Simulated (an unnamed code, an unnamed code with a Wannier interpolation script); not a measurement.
# K2PtBr6 (Fm-3m): what limits a Wannier interpolation of GW, part 2 of 2

Aim: vary the Wannier model and the GW settings for K2PtBr6 (Fm-3m) and see what the interpolated bands lose.

unnamed code; maximally localised Wannier functions, LDA, plane waves, PAW; PAW set soft_1. Known limits of the many-body steps: not at the basis limit; no spin polarisation; d states lean on the start; no spin-orbit coupling; coarse k mesh.

So far. Step 5 (Wannier model on 2×2×2): Near the gap the model misses directly solved bands by 10.4 meV r.m.s. and by 82 meV at most in the window tested. This tests the starting bands, not the corrections carried with them.

The database entry behind the starting cell is an old determination (1931), so it need not match the best structure at ambient conditions.

**6. A faulty Wannier input**

This step: maximally localised Wannier functions, LDA, plane waves, PAW.

Contents of input.yaml:

```yaml
crystal:
  lattice:
    - [0.0, 5.175, 5.175]
    - [5.175, 0.0, 5.175]
    - [5.175, 5.175, 0.0]
  atoms:
    - { symbol: K, position: [0.25, 0.25, 0.25] }
    - { symbol: K, position: [0.75, 0.75, 0.75] }
    - { symbol: Pt, position: [0.0, 0.0, 0.0] }
    - { symbol: Br, position: [0.76, 0.24, 0.24] }
    - { symbol: Br, position: [0.24, 0.76, 0.24] }
    - { symbol: Br, position: [0.24, 0.76, 0.76] }
    - { symbol: Br, position: [0.76, 0.24, 0.76] }
    - { symbol: Br, position: [0.24, 0.24, 0.76] }
    - { symbol: Br, position: [0.76, 0.76, 0.24] }
kpoints:
  mp_grid: { grid: [2, 2, 2] }
hamiltonian:
  xc: lda
  pseudopotentials: { kind: paw, paw: { folder: soft_1 }, xc_functional: pbe }
scf:
  occupations: { method: fixed }
  n_extra_bands: 147
output:
  wannier:
    kmesh: [2, 2, 2]
    projections: [{ species: Br, l: p, shell: 4 }, { species: Pt, l: d, shell: 5 }]
    minimise: true
    write_hr: true
    seedname: w
    conv_tol: 1.0e-06
    max_iter: 3
    stability_check: false
    disentanglement:
      window: [-2.38, 7.86]
      frozen_window: [-2.38, 4.86]
      conv_tol: 1.0e-08
```

The run is started by

```sh
> dft run input.yaml --threads 4 --pin off --max-ram 18432MiB --backend cpu --events-out ev --progress --plain --runs-dir out
```

Numbers of over 12 decimals in the logs are rounded to 6 here.

The log of the run:

```text
Error: invalid value for `output.wannier.max_iter`: must be ≥ 5; got 3
```

It took 0.11 s on 4 threads of Arm Neoverse V2, shared host; peak memory 0.08 GiB.

The program refused the input before any cycle.

The program's message: “Error: invalid value for `output.wannier.max_iter`: must be ≥ 5; got 3”

The fault put into this input: too few iterations.

**7. G0W0: 2×2×2 mesh, 726 empty bands, screening to 110 eV, PAW set soft_1 files**

G0W0 replaces the xc potential by the self-energy, built once from these orbitals. Only a window of levels is corrected, while the sums run over the empty bands that the input names.

This step: G0W0 on LDA, plane waves, PAW; PAW set soft_1.

input.yaml, the sections that differ from step 6:

```yaml
scf:
  occupations: { method: fixed }
gw:
  n_empty_bands: 726
  ecut_chi: 110.0
  qp_bands: [v21, c2]
  screening: { model: contour_deformation }
# crystal, kpoints, hamiltonian: as in step 6
# output: removed
```

The log of the run:

```text
[...]
Crystal: 9 atoms, lattice volume = 277.179 Å³
Basis set: ecut = 420 eV, 5521 PW (Γ)
Bands: 48, of which v1, the nominal top of the filled ones, is band 39 counted from 1 (38 counted from 0)
Symmetry: 48 space group operations
[...]
k-points: 3 of 8
[...]
1    41      4.9021   -17.5543    -3.0972   -21.4654  0.7181     5.7970     5.7159  root ?
[...]
2    38      2.8029   -24.4248     3.3590   -20.3618  0.7199     2.0682     2.0989  root
     2    39      3.0298   -20.3140     2.6850   -16.7871  0.7268     2.1360     2.1880  root
     2    40      3.9552   -16.4589    -2.9082   -20.2240  0.7426     4.8575     4.8120  root
     2    41      5.2630   -17.9358    -3.3117   -22.1026  0.7067     6.2091     6.1180  root
[key lines of the parts left out:]
SCF converged after 9 iterations
Free energy (F): -31410.642375 eV
Fermi energy:    3.055856 eV
```

Run time: 2.3 min. Hardware: 4 threads; peak memory 3.3 GiB.

The G0W0 gap on the mesh is 2.600 eV.

**8. G0W0: 2×2×2 mesh, 726 empty bands, screening to 110 eV, plasmon pole, PAW set soft_1 files**

Changes to input.yaml since step 7:

```diff
@@ -26,2 +26,2 @@
   qp_bands: [v21, c2]
-  screening: { model: contour_deformation }
+  screening: { model: godby_needs }
```

The log of the run:

```text
[...]
Crystal: 9 atoms, lattice volume = 277.179 Å³
Basis set: ecut = 420 eV, 5521 PW (Γ)
Bands: 48, of which v1, the nominal top of the filled ones, is band 39 counted from 1 (38 counted from 0)
Symmetry: 48 space group operations
[...]
k-points: 3 of 8
[...]
1    24     -0.7202   -24.8991     4.6392   -19.6042  0.9301    -1.5619    -1.3759  root ?
[...]
2    38      2.8029   -24.4248     3.3616   -20.3618  0.7751     2.0983     2.1015  root
     2    39      3.0298   -20.3140     2.6482   -16.7871  0.7837     2.1456     2.1511  root
     2    40      3.9552   -16.4589    -2.7352   -20.2240  0.7830     4.9895     4.9851  root
     2    41      5.2630   -17.9358    -3.0035   -22.1026  0.7752     6.4332     6.4264  root
[key lines of the parts left out:]
SCF converged after 9 iterations
Free energy (F): -31410.642375 eV
Fermi energy:    3.055856 eV
```

Wall time 2.8 min (4 threads); peak memory 3.3 GiB; 11 min of CPU time.

The G0W0 gap on the mesh is 2.808 eV.

**9. Interpolated results**

Times are wall times on 4 threads of Arm Neoverse V2, shared host, good to a factor of about two.

```tsv
GW mesh	empty bands	cutoff (eV)	frequency	gap on mesh (eV)	gap over zone (eV)	direct gap (eV)	valence width (eV)	GW time
2×2×2	726	110	contour deformation	2.600	2.600	2.624	4.870	2.3 min
2×2×2	726	110	plasmon pole	2.808	2.808	2.834	5.044	2.8 min
```

**10. What came out**

| Property | Result |
| --- | --- |
| 2×2×2 mesh, 726 empty bands, screening to 110 eV, PAW set soft_1 files | 2.60 eV |
| 2×2×2 mesh, 726 empty bands, screening to 110 eV, plasmon pole, PAW set soft_1 files | 2.81 eV |

The largest change, +0.21 eV in the gap over the zone, comes with 2×2×2 mesh, 726 empty bands, screening to 110 eV, plasmon pole, PAW set soft_1 files. The first run is a reference, not a converged one, and where a row moves several settings no single cause can be named. With 2×2×2 mesh, 726 empty bands, screening to 110 eV, plasmon pole, PAW set soft_1 files the gap over the zone moves by +0.21 eV and that on the mesh by +0.21 eV. Gaps over the zone and on the mesh differ where an edge lies off the mesh, or where a GW run starts from another density: the starting gap over the zone is 0.899 eV, on the GW meshes it is 0.899 eV. The 2×2×2 mesh is coarse for this cell (its supercell is 15 Å along the shortest edge). The RPA ε∞ on it, from the LDA start, is 4.74; such meshes misread the long-range screening, most where the gap is narrow. The runs have no spin polarisation. For a closed low-spin shell that is the natural state; where a d or f shell is open it is a constraint, and the gap is then not the crystal's own. With d states at the gap, one-shot GW leans hard on its start. The many-body steps are scalar-relativistic: spin-orbit coupling is not in them.

[Paths, hosts, dates, memory and timing lines, banners, echoed tables and standing remarks are left out of the program output.]

[Logs are printed without paths, hosts, clocks, repeated set-up lines and the standing remarks that a program may print on its own settings, such as how far it seeks lower states.]

[Runs of the session that timed out or met a known fault of the program may be left out.]

[Hosts, paths, dates, database ids (printed as entryN), source tags and the programs' standing remarks are cut or masked in the printed files.]
